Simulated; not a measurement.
# Is ThSb (Fm-3m) stable when the ions move?

Aim: the vibrations and stability of ThSb with thermal and zero-point motion included.

Method: DFT PBE, scalar-relativistic, plane waves, norm-conserving pseudopotentials (unnamed code's own file for Th).

**1. Starting point**

Symmetry: Fm-3m, No. 225, cubic system. The conventional cell has a = 6.318 Å, b = 6.318 Å, c = 6.318 Å, α = 90.00°, β = 90.00°, γ = 90.00°. Nearest to Th lie 6 Sb at 3.16 Å. Nearest to Sb lie 6 Th at 3.16 Å. Farther neighbours are not listed.

Coordinates:

```cif
data_structure
_symmetry_space_group_name_H-M 'P 1'
_symmetry_Int_Tables_number 1
_cell_length_a 4.4675
_cell_length_b 4.4675
_cell_length_c 4.4675
_cell_angle_alpha 60.000
_cell_angle_beta 60.000
_cell_angle_gamma 60.000
_cell_volume 63.05
loop_
_atom_site_label
_atom_site_type_symbol
_atom_site_fract_x
_atom_site_fract_y
_atom_site_fract_z
_atom_site_occupancy
Th1 Th 0.00000 0.00000 0.00000 1
Sb2 Sb 0.50000 0.50000 0.50000 1
```

**2. Probe on a coarse mesh**

Before spending time, one coarse run tells the gap and the pressure of the starting cell.

Input file input.yaml:

```yaml
crystal:
  lattice:
    - [0.0, 3.159, 3.159]
    - [3.159, 0.0, 3.159]
    - [3.159, 3.159, 0.0]
  atoms:
    - { symbol: Th, position: [0.0, 0.0, 0.0] }
    - { symbol: Sb, position: [0.5, 0.5, 0.5] }
kpoints:
  mp_grid: { grid: [6, 6, 6] }
hamiltonian:
  xc: pbe
  pseudopotentials: { kind: nc, accuracy: standard }
scf:
  occupations: { method: gaussian, width: 0.1 }
  lower_state_search: "off"
output:
  forces: true
  stress: true
  eigenvalues: true
```

Run with:

```
> dft run input.yaml --threads 18 --pin off --max-ram 92160MiB --backend cuda --events-out ev --progress --plain --runs-dir out --max-vram 78GiB
```

Numbers of over 12 decimals in the logs are rounded to 6 here.

Output:

```text
Engine: dft, aarch64-unknown-linux-gnu
Pseudopotentials: kind: nc
Pseudopotential: Th, nc, valence charge 22, recommended cutoff 950 eV (normal), Th.nc.paw
Pseudopotential: Sb, nc, valence charge 15, recommended cutoff 1088.45545 eV (normal), Sb.nc.paw (PseudoDojo's, or run here from an input of PseudoDojo's; its table is named by hamiltonian.pseudopotentials.accuracy)
Functional definition: PBE
  parameter kappa = 0.804
  parameter beta = 0.066725
  exchange = pbe_x(kappa = kappa, mu = beta*pi^2/3)
  correlation = pbe_c(beta = beta)
device memory: the entry about to start is reckoned to put 2.0 GiB on a device that reports 129.8 GiB free (of which the cap on the GPU budget leaves the run 78.0 GiB)
GPU FFT provider: cuFFT
GPU libraries: cuBLAS 13.8.1, cuFFT 12.4.0, cuSOLVER 12.3.2
GPU matrix products: emulated (plane waves: as basis.precision tells), large ones in fixed point in workspaces of 1.00 GiB
Crystal: 2 atoms, lattice volume = 63.049 Å³
Basis set: ecut = 1088.45545 eV, 5065 PW (Γ), exchange–correlation on 100×100×100 points (8 copies of the dense FFT grid, shifted against one another)
Bands: 23, of which v1, the nominal top of the filled ones, is band 19 counted from 1 (18 counted from 0)
Symmetry: 48 space group operations
Space group: Fm-3m (ITA 225), of the structure as read, at distance tolerance 4.0e-5 Å
k-points: 16 of 216
Non-local potential: Th, projectors of the file, l = 0: 2, l = 1: 2, l = 2: 2, l = 3: 2
Non-local potential: Sb, projectors of the file, l = 0: 2, l = 1: 2, l = 2: 2, l = 3: 2
Initial density: superposition of atomic densities (chi_scale 0.1, normalization cell, long waves kept (reshape's long-wave potential 0.00 eV rms))
Initial wavefunctions: pseudopotential atomic-orbital guess
GPU buffer pool allocated for 125000 grid points (all kernels)
GPU transforms: local potential and band sums: pruned to the plane-wave sphere, on 50×50×50
Functional: x = pbe(κ = 0.804, μ = 0.219515), c = pbe(β = 0.066725)
SCF iter   1: F=—  HF=-7197.074878 eV  |F-HF|=—  |Δ(HF+E_count)|=         —  Δρ=4.56e-2  dr2=1.84e0  ethr=3.10e-3  ⟨swp⟩=5.9  Hψ=1520  notcnv=0
preconditioner: auto → none  [insulator: Δε(μ)=0.126 eV  Ē_g=4.297 eV  σ=0.100 eV  W_gap=0.63  n_scr=14 (ndim 8)  ℏωp=14.0 eV  f_vac=0.000  D(μ)=1.83/eV (n_scr^D=14)  ε∞_Penn≈11.7]
SCF iter   2: F=—  HF=-7196.626746 eV  |F-HF|=—  |Δ(HF+E_count)|=   4.48e-1  Δρ=1.87e-2  dr2=4.66e-1  ethr=3.10e-3  ⟨swp⟩=3.9  Hψ=938  notcnv=0
SCF iter   3: F=—  HF=-7196.485114 eV  |F-HF|=—  |Δ(HF+E_count)|=   1.42e-1  Δρ=7.71e-3  dr2=2.75e-2  ethr=1.26e-3  ⟨swp⟩=3.8  Hψ=758  notcnv=0
SCF iter   4: F=—  HF=-7196.483762 eV  |F-HF|=—  |Δ(HF+E_count)|=   1.35e-3  Δρ=1.92e-3  dr2=2.67e-3  ethr=7.44e-5  ⟨swp⟩=2.3  Hψ=697  notcnv=0
SCF iter   5: F=—  HF=-7196.483728 eV  |F-HF|=—  |Δ(HF+E_count)|=   3.42e-5  Δρ=5.16e-4  dr2=2.76e-4  ethr=7.21e-6  ⟨swp⟩=2.1  Hψ=595  notcnv=0
SCF iter   6: F=—  HF=-7196.482994 eV  |F-HF|=—  |Δ(HF+E_count)|=   7.34e-4  Δρ=1.55e-4  dr2=2.34e-5  ethr=7.45e-7  ⟨swp⟩=2.0  Hψ=593  notcnv=0
SCF iter   7: F=—  HF=-7196.483907 eV  |F-HF|=—  |Δ(HF+E_count)|=   9.13e-4  Δρ=1.78e-5  dr2=1.39e-7  ethr=6.33e-8  ⟨swp⟩=2.2  Hψ=601  notcnv=0
SCF iter   8: F=-7196.483907 eV  HF=-7196.483907 eV  |F-HF|=5.62e-9  |Δ(HF+E_count)|=   4.61e-8  Δρ=4.44e-6  dr2=6.93e-9  ethr=2.70e-10  ⟨swp⟩=10.9  Hψ=2891  notcnv=0
SCF 1 converged in 8 iterations: F = -7196.483907 eV  dr2 = 6.93e-9
SCF converged after 8 iterations
Free energy (F): -7196.483907 eV
Harris-Foulkes:  -7196.483907 eV  (|F-HF|=5.62e-9)
Internal energy: -7196.479876 eV  (E = F + TS)
E sigma→0 (E₀):  -7196.481892 eV
Entropy (-TS):   -0.004030 eV (-2.015 meV/atom)
Fermi energy:    14.914758 eV
--- Per-component energies (eV) ---
  E_band       = -806.672087
  E_kinetic    = 3128.778720
  E_local      = -4644.271502  (includes V_loc(G=0)·N_el)
  E_nonlocal   = -1696.100331
  E_hartree    = 1647.598270
  E_xc         = -1108.504204
  E_vxc        = -890.271022  (∫ρ·V_xc dr)
  E_ewald      = -4523.980829
  E_smearing   = -0.004030  (= −TS)
  E_closure    = 0.000000  (closes the sum)
  Σ components = -7196.483907   (vs F -7196.483907, Δ=0.00e0)
--- Forces (eV/Å), atoms counted from 1 ---
  atom   1  Th    -0.00000000     0.00000000    -0.00000000
  atom   2  Sb     0.00000000    -0.00000000     0.00000000
  max |Σ_I F_I| component: 6.71e-23 eV/Å
--- Stress (GPa, compression-positive) ---
        2.167342      -0.000000       0.000000
       -0.000000       2.167342      -0.000000
        0.000000       0.000000       2.167342
  P = ⅓ Tr σ = 2.1673 GPa (21.673 kbar)
--- Band table (eV; the first three rows and the last of 16) ---
  k-point 0: bands = [... 15 lower, 13.6923, 13.6923, 13.6923, 14.8758, 14.8758, 14.8758, 15.7949, 15.7958]
  k-point 1: bands = [... 15 lower, 12.4529, 12.9904, 12.9904, 14.8500, 15.1846, 15.1846, 16.2154, 16.2154]
  k-point 2: bands = [... 15 lower, 10.7465, 12.1551, 12.1551, 15.1313, 15.7778, 15.7778, 16.4901, 16.4901]
  k-point 15: bands = [... 15 lower, 11.9744, 12.4522, 12.5404, 14.6798, 15.8999, 16.2959, 16.3766, 16.4462]
```

Wall time 0.97 s (1 × NVIDIA GB200 with 18 threads of Arm Neoverse V2, shared host); peak memory 1 GiB.

Numbers from this step:

```yaml
pressure: 2.167 GPa
volume_per_atom: 31.52 Å³/atom
gap_on_the_k_mesh: 0 eV
```

The start is under 2.2 GPa at this level and looks like a metal on this mesh.

**3. Single point at the given cell, occupations Gaussian, smearing width 0.1 eV**

The cell is kept at the size of the database entry and symmetry fixes every atom, so there is nothing to relax; the run only refines mesh or occupations.

Edit input.yaml of step 2 so:

```diff
@@ -9,3 +9,3 @@
 kpoints:
-  mp_grid: { grid: [6, 6, 6] }
+  mp_grid: { grid: [12, 12, 12] }
 hamiltonian:
```

The mesh is denser.

Output:

```text
[...]
GPU FFT provider: cuFFT
GPU libraries: cuBLAS 13.8.1, cuFFT 12.4.0, cuSOLVER 12.3.2
[...]
Crystal: 2 atoms, lattice volume = 63.049 Å³
Basis set: ecut = 1088.45545 eV, 5065 PW (Γ), exchange–correlation on 100×100×100 points (8 copies of the dense FFT grid, shifted against one another)
Bands: 23, of which v1, the nominal top of the filled ones, is band 19 counted from 1 (18 counted from 0)
Symmetry: 48 space group operations
[...]
k-points: 72 of 1728
[...]
GPU buffer pool allocated for 125000 grid points (all kernels)
[...]
SCF iter   1: F=—  HF=-7197.075671 eV  |F-HF|=—  |Δ(HF+E_count)|=         —  Δρ=4.54e-2  dr2=1.83e0  ethr=3.10e-3  ⟨swp⟩=6.0  Hψ=6737  notcnv=0
[...]
SCF iter   8: F=-7196.484288 eV  HF=-7196.484288 eV  |F-HF|=8.28e-9  |Δ(HF+E_count)|=  2.82e-10  Δρ=6.78e-6  dr2=1.66e-8  ethr=2.70e-10  ⟨swp⟩=10.4  Hψ=12756  notcnv=0
SCF 1 converged in 8 iterations: F = -7196.484288 eV  dr2 = 1.66e-8
SCF converged after 8 iterations
Free energy (F): -7196.484288 eV
[...]
Internal energy: -7196.478083 eV  (E = F + TS)
E sigma→0 (E₀):  -7196.481185 eV
Entropy (-TS):   -0.006205 eV (-3.103 meV/atom)
Fermi energy:    14.870542 eV
[...]
--- Stress (GPa, compression-positive) ---
        2.108462      -0.000000       0.000000
        0.000000       2.108462       0.000000
        0.000000       0.000000       2.108462
  P = ⅓ Tr σ = 2.1085 GPa (21.085 kbar)
--- Band table (eV; the first three rows and the last of 72) ---
  k-point 0: bands = [... 15 lower, 13.6884, 13.6884, 13.6884, 14.8756, 14.8756, 14.8756, 15.7925, 15.7946]
  k-point 1: bands = [... 15 lower, 13.2835, 13.4561, 13.4561, 14.8662, 14.9658, 14.9658, 15.9503, 15.9503]
  k-point 2: bands = [... 15 lower, 12.4498, 12.9872, 12.9872, 14.8489, 15.1841, 15.1841, 16.2134, 16.2134]
  k-point 71: bands = [... 15 lower, 11.5755, 12.4354, 12.4354, 15.3810, 15.3810, 16.3329, 16.3329, 16.4708]
```

It took 1.7 s on 1 × NVIDIA GB200 with 18 threads; peak memory 0.98 GiB; 3.6 s of CPU time.

This step gave:

| Quantity | Value |
| --- | --- |
| pressure | 2.108 GPa |

The static pressure at this volume is 2.1 GPa, so this functional's own equilibrium cell is larger.

**4. The given cell once more, occupations Methfessel-Paxton, smearing width 0.2 eV**

The cell is kept at the size of the database entry and symmetry fixes every atom, so there is nothing to relax; the run only refines mesh or occupations.

Edit input.yaml of step 3 so:

```diff
@@ -14,3 +14,3 @@
 scf:
-  occupations: { method: gaussian, width: 0.1 }
+  occupations: { method: methfessel_paxton, width: 0.2 }
   lower_state_search: "off"
```

Output:

```text
[...]
GPU FFT provider: cuFFT
GPU libraries: cuBLAS 13.8.1, cuFFT 12.4.0, cuSOLVER 12.3.2
[...]
Crystal: 2 atoms, lattice volume = 63.049 Å³
Basis set: ecut = 1088.45545 eV, 5065 PW (Γ), exchange–correlation on 100×100×100 points (8 copies of the dense FFT grid, shifted against one another)
Bands: 23, of which v1, the nominal top of the filled ones, is band 19 counted from 1 (18 counted from 0)
Symmetry: 48 space group operations
[...]
k-points: 72 of 1728
[...]
GPU buffer pool allocated for 125000 grid points (all kernels)
[...]
SCF iter   1: F=—  HF=-7197.070207 eV  |F-HF|=—  |Δ(HF+E_count)|=         —  Δρ=4.54e-2  dr2=1.83e0  ethr=3.10e-3  ⟨swp⟩=5.1  Hψ=6357  notcnv=0
[...]
SCF iter   8: F=-7196.480128 eV  HF=-7196.480128 eV  |F-HF|=6.04e-9  |Δ(HF+E_count)|=   1.24e-9  S|Δr|=    0.00e0  Δρ=5.39e-6  dr2=1.30e-8  ethr=2.70e-10  ⟨swp⟩=10.9  Hψ=13051  notcnv=0
SCF 1 converged in 8 iterations: F = -7196.480128 eV  dr2 = 1.30e-8
SCF converged after 8 iterations
Stability not checked: this state was not tested for a lower state beside it, because cold or Methfessel-Paxton smearing, or corrected tetrahedra, fill the levels in a way that the test cannot read (fill_not_monotonic; see scf.lower_state_search)
Free energy (F): -7196.480128 eV
[...]
Internal energy: -7196.482716 eV  (E = F + TS)
E sigma→0 (E₀):  -7196.480775 eV
Entropy (-TS):   0.002588 eV (1.294 meV/atom)
Fermi energy:    14.870433 eV
[...]
--- Stress (GPa, compression-positive) ---
        2.092001       0.000000       0.000000
        0.000000       2.092001       0.000000
        0.000000      -0.000000       2.092001
  P = ⅓ Tr σ = 2.0920 GPa (20.920 kbar)
--- Band table (eV; the first three rows and the last of 72) ---
  k-point 0: bands = [... 15 lower, 13.6878, 13.6878, 13.6878, 14.8752, 14.8752, 14.8752, 15.7906, 15.7940]
  k-point 1: bands = [... 15 lower, 13.2831, 13.4557, 13.4557, 14.8656, 14.9653, 14.9653, 15.9493, 15.9493]
  k-point 2: bands = [... 15 lower, 12.4496, 12.9868, 12.9868, 14.8481, 15.1835, 15.1835, 16.2118, 16.2118]
  k-point 71: bands = [... 15 lower, 11.5753, 12.4352, 12.4352, 15.3798, 15.3798, 16.3305, 16.3305, 16.4684]
```

Run time: 1.4 s. Hardware: 1 × NVIDIA GB200 with 18 threads; peak memory 1 GiB; 3 s of CPU time.

Numbers from this step:

| Item | Value |
| --- | --- |
| pressure | 2.092 GPa |

The static pressure at this volume is 2.1 GPa, so this functional's own equilibrium cell is larger.

(Continued in part 2 of 2.)

[Logs are printed without paths, hosts, clocks, repeated set-up lines and the standing remarks that a program may print on its own settings, such as how far it seeks lower states.]

[Hosts, paths, dates, database ids (printed as entryN), source tags and the programs' standing remarks are cut or masked in the printed files.]

[A step with changed settings may run another functional than the one named; its input shows which.]
